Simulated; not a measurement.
# The vacancy V_F (site 2) in YF3 (Pnma) at charge −1

Aim: the structure, spin and electronic states of V_F (site 2) in YF3 (Pnma) with charge −1. The model is a cell of 64 host atoms with 1 F taken out.

Main program and level: unnamed code; plane-wave PAW DFT, PBEsol; relaxation and single points of a defect supercell at fixed charge in a uniform background.

### Step 1. The starting structure

The cell holds 63 atoms: 16 Y and 47 F. Cell: a = 9.320 Å, b = 9.320 Å, c = 8.738 Å, α = 90.0°, β = 90.0°, γ = 85.6°. It derives from YF3 (space group Pnma). Nearest the centre at fractional (0.614, 0.449, 0.689): Y36 at 2.28 Å, Y40 at 2.28 Å, Y37 at 2.30 Å, F47 at 2.50 Å, F42 at 2.56 Å, F22 at 2.57 Å, F28 at 2.58 Å, F59 at 2.58 Å. The cell carries charge −1.

Structure file:

```xyz
63
Lattice="6.3310 6.8394 0.0000 -6.3310 6.8394 0.0000 0.0000 0.0000 8.7381" Properties=species:S:1:pos:R:3 pbc="T T T"
Y    -2.3368    5.1295    4.1010
Y     3.9943    5.1295    4.1010
Y    -0.8287    1.7098    1.9165
Y    -0.8287    8.5492    1.9165
Y     0.8287    5.1295    2.4525
Y     0.8287   11.9689    2.4525
Y    -3.9943    8.5492    0.2680
Y     2.3368    8.5492    0.2680
F     1.0450    2.9878    1.6515
F     1.0450    9.8272    1.6515
F     2.1205    3.8515    3.8360
F     2.1205   10.6909    3.8360
F    -2.1205    7.2712    0.5330
F     4.2105    7.2712    0.5330
F    -1.0450    6.4075    2.7175
F     5.2860    6.4075    2.7175
F    -3.0192    8.5492    2.5753
F     3.3118    8.5492    2.5753
F    -0.1463    5.1295    0.3908
F    -0.1463   11.9689    0.3908
F     0.1463    1.7098    3.9782
F     0.1463    8.5492    3.9782
F    -3.3118    5.1295    1.7937
F     3.0192    5.1295    1.7937
F    -5.2860    7.2712    1.6515
F     1.0450    7.2712    1.6515
F    -4.2105    6.4075    3.8360
F     2.1205    6.4075    3.8360
F    -2.1205    2.9878    0.5330
F    -2.1205    9.8272    0.5330
F    -1.0450    3.8515    2.7175
F    -1.0450   10.6909    2.7175
Y    -2.3368    5.1295    8.4700
Y     3.9943    5.1295    8.4700
Y    -0.8287    1.7098    6.2855
Y    -0.8287    8.5492    6.2855
Y     0.8287    5.1295    6.8216
Y     0.8287   11.9689    6.8216
Y    -3.9943    8.5492    4.6370
Y     2.3368    8.5492    4.6370
F     1.0450    2.9878    6.0206
F     1.0450    9.8272    6.0206
F     2.1205    3.8515    8.2051
F     2.1205   10.6909    8.2051
F    -2.1205    7.2712    4.9020
F     4.2105    7.2712    4.9020
F    -1.0450    6.4075    7.0865
F     5.2860    6.4075    7.0865
F    -3.0192    8.5492    6.9444
F     3.3118    8.5492    6.9444
F    -0.1463    5.1295    4.7598
F    -0.1463   11.9689    4.7598
F     0.1463    1.7098    8.3472
F     0.1463    8.5492    8.3472
F    -3.3118    5.1295    6.1627
F     3.0192    5.1295    6.1627
F    -5.2860    7.2712    6.0206
F    -4.2105    6.4075    8.2051
F     2.1205    6.4075    8.2051
F    -2.1205    2.9878    4.9020
F    -2.1205    9.8272    4.9020
F    -1.0450    3.8515    7.0865
F    -1.0450   10.6909    7.0865
```

Screening for the image-charge correction: ε∞ = (2.82, 2.74, 2.68), ε0 = (10.04, 9.91, 15.72), computed on the host (DFPT, PBEsol).

The cell's shortest repeat is 8.7 Å.

### Step 2. Relaxation, PBEsol

The atoms start from small random displacements. Forces are taken at the zone centre alone. The cell holds 1 electron more than the neutral one, with a uniform background that keeps it neutral on the whole.

The input, qm1.relax/input.yaml:

```yaml
crystal:
  lattice:
    - [6.33103599, 6.83936157, 0.0]
    - [-6.33103599, 6.83936157, 0.0]
    - [0.0, 0.0, 4.36903083]
  atoms:
    - { symbol: "Y", position: [0.19045052, 0.55954948, 0.93865484] }
    - { symbol: "Y", position: [0.69045052, 0.05954948, 0.93865484] }
    - { symbol: "Y", position: [0.05954948, 0.19045052, 0.43865484] }
    - { symbol: "Y", position: [0.55954948, 0.69045052, 0.43865484] }
    - { symbol: "Y", position: [0.44045052, 0.30954948, 0.56134516] }
    - { symbol: "Y", position: [0.94045052, 0.80954948, 0.56134516] }
    - { symbol: "Y", position: [0.30954948, 0.94045052, 0.06134516] }
    - { symbol: "Y", position: [0.80954948, 0.44045052, 0.06134516] }
    - { symbol: F, position: [0.30095837, 0.13589914, 0.37800919] }
    - { symbol: F, position: [0.80095837, 0.63589913, 0.37800919] }
    - { symbol: F, position: [0.44904163, 0.11410086, 0.87800919] }
    - { symbol: F, position: [0.94904163, 0.61410087, 0.87800919] }
    - { symbol: F, position: [0.36410086, 0.69904163, 0.12199081] }
    - { symbol: F, position: [0.86410086, 0.19904163, 0.12199081] }
    - { symbol: F, position: [0.38589914, 0.55095837, 0.62199081] }
    - { symbol: F, position: [0.88589914, 0.05095837, 0.62199081] }
    - { symbol: F, position: [0.38655222, 0.86344778, 0.58945129] }
    - { symbol: F, position: [0.88655222, 0.36344778, 0.58945129] }
    - { symbol: F, position: [0.36344778, 0.38655222, 0.08945129] }
    - { symbol: F, position: [0.86344778, 0.88655222, 0.08945129] }
    - { symbol: F, position: [0.13655222, 0.11344778, 0.91054871] }
    - { symbol: F, position: [0.63655222, 0.61344778, 0.91054871] }
    - { symbol: F, position: [0.11344778, 0.63655222, 0.41054871] }
    - { symbol: F, position: [0.61344778, 0.13655222, 0.41054871] }
    - { symbol: F, position: [0.11410086, 0.94904163, 0.37800919] }
    - { symbol: F, position: [0.61410087, 0.44904163, 0.37800919] }
    - { symbol: F, position: [0.13589914, 0.80095837, 0.87800919] }
    - { symbol: F, position: [0.63589913, 0.30095837, 0.87800919] }
    - { symbol: F, position: [0.05095837, 0.38589914, 0.12199081] }
    - { symbol: F, position: [0.55095837, 0.88589914, 0.12199081] }
    - { symbol: F, position: [0.19904163, 0.36410086, 0.62199081] }
    - { symbol: F, position: [0.69904163, 0.86410086, 0.62199081] }
  supercell: [1, 1, 2]
  defects: [{ vacancy: 57 }]
total_charge: -1
basis:
  ecutwfc: 420
  xc_grid: 2
hamiltonian:
  xc: pbesol
kpoints:
  mp_grid: { grid: [1, 1, 1] }
scf:
  occupations: { method: fixed }
  max_iter: 80
output:
  forces: true
  charged_corrections: { epsilon: [2.82, 2.74, 2.68], static_epsilon: [10.04, 9.91, 15.72] }
relax:
  f_tol: 0.01
  max_steps: 80
  random_displacement: { seed: 5032 }
checkpoint:
  write: "../qm1.relax.run"
  compress: false
  write_wavefunctions: true
  write_every: 100000
```

Started as:

```bash
dft run input.yaml --threads 4 --pin off --max-ram 6594MiB --backend cpu --events-out ev --progress --plain --runs-dir out
```

Numbers of over 12 decimals in the logs are rounded to 6 here.

Output:

```text
[... repeated set-up lines and file paths are left out, and long positions are rounded to six places ...]
Engine: dft, x86_64-unknown-linux-gnu
Pseudopotentials: kind: paw
Pseudopotential: Y, paw, valence charge 11, recommended cutoff 420 eV (normal), Y.paw
Pseudopotential: F, paw, valence charge 7, recommended cutoff 420 eV (normal), F.paw
Functional definition: PBEsol
  exchange = pbesol_x
  correlation = pbesol_c
Crystal: 63 atoms, lattice volume = 756.720 Å³
Basis set: ecut = 420 eV, 14795 PW (Γ), exchange–correlation on 128×128×120 points (8 copies of the dense FFT grid, shifted against one another)
Bands: 316, of which v1, the nominal top of the filled ones, is band 253 counted from 1 (252 counted from 0)
Symmetry: 1 space group operations
k-points: 1
Non-local potential: Y, projectors of the file, l = 0: 3, l = 1: 2, l = 2: 2, l = 3: 1
Non-local potential: F, projectors of the file, l = 0: 2, l = 1: 2, l = 2: 1
PAW form: soft (Blöchl's): semilocal exchange-correlation on the pseudo side does not see the compensation charge
PAW frozen core: Y, regenerated for the run's functional, and the local potential with it (the file was generated under x = pbe(κ = 0.804, μ = 0.219515), c = pbe(β = 0.066725))
PAW frozen core: F, regenerated for the run's functional, and the local potential with it (the file was generated under x = pbe(κ = 0.804, μ = 0.219515), c = pbe(β = 0.066725))
PAW one-centre angular grid: Y, 590 points (default); XC on 64 Gauss nodes
PAW one-centre angular grid: F, 110 points (default); XC on 64 Gauss nodes
Initial density: superposition of atomic densities (neutral atoms scaled as one to the charged cell's electrons: chi_scale 0, normalization atom), corrected by the library's trained network
Initial wavefunctions: pseudopotential atomic-orbital guess
Functional: x = pbesol(κ = 0.804, μ = 0.123457), c = pbesol(β = 0.046)
SCF iter   1: F=—  HF=-98459.574763 eV  |F-HF|=—  |Δ(HF+E_count)|=         —  Δρ=2.84e-2  dr2=8.64e0  ethr=1.77e-3  ⟨swp⟩=4.0  Hψ=874  notcnv=0  defer=59
preconditioner: auto → Resta (q_TF=auto, 2.551 Å⁻¹)  ε∞=3.9  [insulator: Δε(μ)=2.590 eV  Ē_g=17.400 eV  n_scr=218 (ndim 8)  ℏωp=29.4 eV  f_vac=0.032  ε∞_Penn≈3.9]
SCF iter   2: F=—  HF=-98457.500041 eV  |F-HF|=—  |Δ(HF+E_count)|=    2.07e0  Δρ=8.69e-3  dr2=1.94e0  ethr=1.71e-3  ⟨swp⟩=3.0  Hψ=488  notcnv=0  defer=60
SCF iter   3: F=—  HF=-98457.007429 eV  |F-HF|=—  |Δ(HF+E_count)|=   4.93e-1  Δρ=4.44e-3  dr2=4.73e-1  ethr=3.83e-4  ⟨swp⟩=3.0  Hψ=346  notcnv=0  defer=60
SCF iter   4: F=—  HF=-98456.867838 eV  |F-HF|=—  |Δ(HF+E_count)|=   1.40e-1  Δρ=1.30e-3  dr2=2.78e-2  ethr=9.34e-5  ⟨swp⟩=3.0  Hψ=493  notcnv=0  defer=61
SCF iter   5: F=—  HF=-98456.867345 eV  |F-HF|=—  |Δ(HF+E_count)|=   4.93e-4  Δρ=9.35e-4  dr2=1.35e-2  ethr=5.49e-6  ⟨swp⟩=3.0  Hψ=498  notcnv=0  defer=61
SCF iter   6: F=—  HF=-98456.864791 eV  |F-HF|=—  |Δ(HF+E_count)|=   2.55e-3  Δρ=3.38e-4  dr2=3.32e-3  ethr=2.67e-6  ⟨swp⟩=2.0  Hψ=320  notcnv=0  defer=60
SCF iter   7: F=—  HF=-98456.863961 eV  |F-HF|=—  |Δ(HF+E_count)|=   8.29e-4  Δρ=1.04e-4  dr2=1.54e-4  ethr=6.56e-7  ⟨swp⟩=3.0  Hψ=409  notcnv=0  defer=58
SCF iter   8: F=—  HF=-98456.865243 eV  |F-HF|=—  |Δ(HF+E_count)|=   1.28e-3  Δρ=3.04e-5  dr2=5.30e-6  ethr=3.04e-8  ⟨swp⟩=3.0  Hψ=471  notcnv=0  defer=60
SCF iter   9: F=-98456.865242 eV  HF=-98456.865243 eV  |F-HF|=7.62e-7  |Δ(HF+E_count)|=   4.59e-7  Δρ=1.44e-5  dr2=1.28e-6  ethr=4.94e-10  ⟨swp⟩=5.0  Hψ=965  notcnv=0
SCF 1 converged in 9 iterations: F = -98456.865242 eV  dr2 = 1.28e-6
  greatest PAW one-centre occupation: 0.993 electrons in one spin orbital (limit 2), on the Y atom at site 4 (counted from 0), in its partial waves of l = 0
relax step   1: F+E_penalty+E_count = -98456.86524232 eV  Δ(F+E_penalty+E_count) = +0.000e0 eV  max|allowed force component| = 1.457e0 eV/Å  Δτ_max = 0.0000 Å  (9 SCF iters, dr2 threshold 2.50e-6 eV, accepted)
[... the SCF cycles and remarks between the steps are left out from here to the last step ...]
relax step   2: F+E_penalty+E_count = -98457.95344599 eV  Δ(F+E_penalty+E_count) = -1.088e0 eV  max|allowed force component| = 7.225e-1 eV/Å  Δτ_max = 0.1701 Å  (7 SCF iters, dr2 threshold 1.00e-4 eV, accepted)
relax step   3: F+E_penalty+E_count = -98458.33534319 eV  Δ(F+E_penalty+E_count) = -3.819e-1 eV  max|allowed force component| = 3.304e-1 eV/Å  Δτ_max = 0.0718 Å  (5 SCF iters, dr2 threshold 3.26e-5 eV, accepted)
relax step   4: F+E_penalty+E_count = -98458.41634924 eV  Δ(F+E_penalty+E_count) = -8.101e-2 eV  max|allowed force component| = 1.004e-1 eV/Å  Δτ_max = 0.1047 Å  (5 SCF iters, dr2 threshold 2.28e-5 eV, accepted)
relax step   5: F+E_penalty+E_count = -98458.42378924 eV  Δ(F+E_penalty+E_count) = -7.440e-3 eV  max|allowed force component| = 8.970e-2 eV/Å  Δτ_max = 0.0318 Å  (6 SCF iters, dr2 threshold 9.32e-7 eV, accepted)
relax step   6: F+E_penalty+E_count = -98458.42537100 eV  Δ(F+E_penalty+E_count) = -1.582e-3 eV  max|allowed force component| = 2.462e-2 eV/Å  Δτ_max = 0.0106 Å  (5 SCF iters, dr2 threshold 7.43e-7 eV, accepted)
relax step   7: F+E_penalty+E_count = -98458.42564963 eV  Δ(F+E_penalty+E_count) = -2.786e-4 eV  max|allowed force component| = 1.292e-2 eV/Å  Δτ_max = 0.0058 Å  (5 SCF iters, accepted)
SCF iter   1: F=—  HF=-98458.424455 eV  |F-HF|=—  |Δ(HF+E_count)|=         —  Δρ=1.47e-4  dr2=1.07e-4  ethr=1.82e-7  ⟨swp⟩=4.0  Hψ=628  notcnv=0  defer=61
SCF iter   2: F=—  HF=-98458.424432 eV  |F-HF|=—  |Δ(HF+E_count)|=   2.32e-5  Δρ=6.84e-5  dr2=2.16e-5  ethr=2.11e-8  ⟨swp⟩=2.0  Hψ=496  notcnv=0  defer=59
SCF iter   3: F=—  HF=-98458.425702 eV  |F-HF|=—  |Δ(HF+E_count)|=   1.27e-3  Δρ=1.59e-5  dr2=1.09e-6  ethr=4.28e-9  ⟨swp⟩=2.0  Hψ=496  notcnv=0  defer=59
SCF iter   4: F=—  HF=-98458.425701 eV  |F-HF|=—  |Δ(HF+E_count)|=   1.01e-7  Δρ=6.03e-6  dr2=1.66e-7  ethr=2.15e-10  ⟨swp⟩=2.0  Hψ=491  notcnv=0  defer=59
SCF iter   5: F=-98458.425701 eV  HF=-98458.425701 eV  |F-HF|=1.46e-10  |Δ(HF+E_count)|=   3.52e-9  Δρ=1.19e-6  dr2=1.10e-8  ethr=1.98e-11  ⟨swp⟩=4.0  Hψ=828  notcnv=0
SCF 8 converged in 5 iterations: F = -98458.425701 eV  dr2 = 1.10e-8
relax step   8: F+E_penalty+E_count = -98458.42570143 eV  Δ(F+E_penalty+E_count) = -5.181e-5 eV  max|allowed force component| = 2.804e-3 eV/Å  Δτ_max = 0.0019 Å  (5 SCF iters, accepted)
NSCF: frozen V_eff on 1 k-points
the band table was solved once a step of the walk had ended and its energy, with any forces and stress, was formed, with the checks that follow a solve (1334 applications of the Hamiltonian). They found nothing against the state; [...]
SCF converged after 5 iterations
Free energy (F): -98458.425701 eV
Harris-Foulkes:  -98458.425701 eV  (|F-HF|=1.46e-10)
Internal energy: -98458.425701 eV  (E = F + TS)
E sigma→0 (E₀):  -98458.425701 eV
Fermi energy:    11.467493 eV
--- Per-component energies (eV) ---
  E_band       = -2582.341437
  E_kinetic    = 14611.076733
  E_local      = -32653.990878  (includes V_loc(G=0)·N_el)
  E_nonlocal   = 4285.549950
  E_hartree    = 11567.996710
  E_xc         = -6481.784058
  E_vxc        = -7988.902586  (∫ρ·V_xc dr)
  E_paw        = -53481.416407  (= ΣΔE_a)
  E_vpaw       = -3972.164946  (= ΣTr[D̂ρ^β])
  E_aug_tail   = 0.096210  (compensation charges beyond the density's cutoff)
  E_ewald      = -36310.329129
  E_core_change = 4.375168  (= ΣΔE_core)
  E_smearing   = -0.000000  (= −TS)
  E_closure    = -0.000000  (closes the sum)
  E_deformation_potential = -16.824090  (in the stress; not in F)
  Σ components = -98458.425701   (vs F -98458.425701, Δ=0.00e0)
--- Forces (eV/Å), atoms counted from 1 ---
  atom   1  Y     -0.00068272    -0.00028891    -0.00015845
  atom   2  Y     -0.00016046     0.00097710    -0.00052282
  [... 19 atoms left out ...]
  atom  22  F     -0.00060386    -0.00141045     0.00150741
  [... 5 atoms left out ...]
  atom  28  F     -0.00143395     0.00008256     0.00207769
  [... 7 atoms left out ...]
  atom  36  Y     -0.00071698     0.00041257    -0.00019109
  atom  37  Y      0.00021573     0.00046314    -0.00006525
  [... 2 atoms left out ...]
  atom  40  Y      0.00211975    -0.00173001    -0.00253949
  [... 1 atom left out ...]
  atom  42  F      0.00081301    -0.00034439     0.00075268
  [... 4 atoms left out ...]
  atom  47  F      0.00097632     0.00074841     0.00017838
  [... 2 atoms left out ...]
  atom  50  F     -0.00076540     0.00003292    -0.00011866
  atom  51  F      0.00085344     0.00023708     0.00020027
  [... 7 atoms left out ...]
  atom  59  F     -0.00149063     0.00093941    -0.00086978
  [... 4 atoms left out ...]
  max |Σ_I F_I| component: 4.60e-5 eV/Å
--- Charged-cell corrections in eV (Makov–Payne, q = -1.000 e, ε = [10.040, 9.910, 15.720]) ---
  F (periodic)     = -98458.425701  (uncorrected; the corrections below are reported, never added to it)
  E_corr1          = +0.187644  (monopole, q²α_M/2ε̄L, of the cell on which ε is isotropic)
  F Makov-Payne    = -98458.238057  (F + E_corr1; no measured alignment; for a localised charge, not one spread in a band: unchecked)
  no potential alignment in this run, which stands beside a crystal: run the host's input off dft write-host-input, and read the two finished runs by dft place-levels (neither reads a slab, a wire or a sheet, whose cell leaves a vacuum)
--- Band table (eV) ---
  k-point 0: bands = ["-33.1633", "-33.1469", "-33.1430", "-33.1190", [... 308 left out ...] "15.3932", "15.4057", "15.4307", "15.4371"]
--- Relaxed structure (8 steps of the walk, 8 accepted, 0 SCFs on fresh bases) ---
  F+E_penalty+E_count = -98458.42570143 eV   max|allowed force component| = 2.804e-3 eV/Å
  atoms:
    - { symbol: Y, position: [0.188162, 0.559485, 0.468795] }
    - { symbol: Y, position: [0.690255, 0.059157, 0.468524] }
    [... 19 atoms left out ...]
    - { symbol: F, position: [0.635486, 0.612691, 0.455790] }
    [... 5 atoms left out ...]
    - { symbol: F, position: [0.632920, 0.299696, 0.441754] }
    [... 7 atoms left out ...]
    - { symbol: Y, position: [0.562563, 0.681574, 0.718466] }
    - { symbol: Y, position: [0.449786, 0.316450, 0.774545] }
    [... 2 atoms left out ...]
    - { symbol: Y, position: [0.802603, 0.438154, 0.541334] }
    [... 1 atom left out ...]
    - { symbol: F, position: [0.805221, 0.639516, 0.687234] }
    [... 4 atoms left out ...]
    - { symbol: F, position: [0.385939, 0.552131, 0.811559] }
    [... 2 atoms left out ...]
    - { symbol: F, position: [0.894696, 0.359893, 0.794073] }
    - { symbol: F, position: [0.361775, 0.385876, 0.540151] }
    [... 7 atoms left out ...]
    - { symbol: F, position: [0.632952, 0.296627, 0.944017] }
    [... 4 atoms left out ...]
```

It took 29 s on 4 threads of Intel Xeon Platinum 8375C at 2.90GHz (Ice Lake), shared host; peak memory 1.1 GiB; 1.7 min of CPU time.

The steps of the relaxation:

| step | energy less that of the first step (eV) | largest force component (eV/Å) |
| --- | --- | --- |
| 1 | 0.0000 | 1.4566 |
| 2 | -1.0882 | 0.7225 |
| 3 | -1.4701 | 0.3304 |
| 4 | -1.5511 | 0.1004 |
| 5 | -1.5585 | 0.0897 |
| 6 | -1.5601 | 0.0246 |
| 7 | -1.5604 | 0.0129 |
| 8 | -1.5605 | 0.0028 |

The atoms that moved most (Å, from the sites as typed, ahead of the random displacement, the mean shift of all atoms taken out):

| atom | dx | dy | dz | length |
| --- | --- | --- | --- | --- |
| F54 | -0.106 | 0.025 | 0.084 | 0.137 |
| Y37 | 0.018 | 0.112 | -0.051 | 0.125 |
| Y8 | -0.055 | -0.032 | -0.101 | 0.119 |
| Y40 | -0.027 | -0.062 | 0.096 | 0.117 |
| Y36 | 0.078 | -0.039 | -0.005 | 0.087 |
| F50 | 0.077 | 0.033 | -0.003 | 0.084 |
| F59 | 0.012 | -0.049 | 0.047 | 0.068 |
| F42 | 0.007 | 0.055 | -0.013 | 0.057 |

The largest force component ends at 0.0028 eV/Å, within the tolerance of 0.01 eV/Å. The energy fell by 1.56 eV, counted from the randomly displaced start.

The atoms nearest to the centre after the run:

```
atom  distance (Å)
 Y37         2.173
 Y40         2.176
 Y36         2.198
 F47         2.505
 F22         2.562
 F28         2.569
 F42         2.610
 F59         2.641
```

(Continued in part 2 of 2.)

[Logs are printed without paths, hosts, clocks, repeated set-up lines and the standing remarks that a program may print on its own settings, such as how far it seeks lower states.]

[Hosts, paths, dates, database ids (printed as entryN), source tags and the programs' standing remarks are cut or masked in the printed files.]

[A defect's name tells the site on which it was built; relaxed atoms can leave that site.]

[For some hosts the program warned that the k-mesh of the response run may be too coarse for force constants and the static dielectric constant; such warnings are not shown here.]
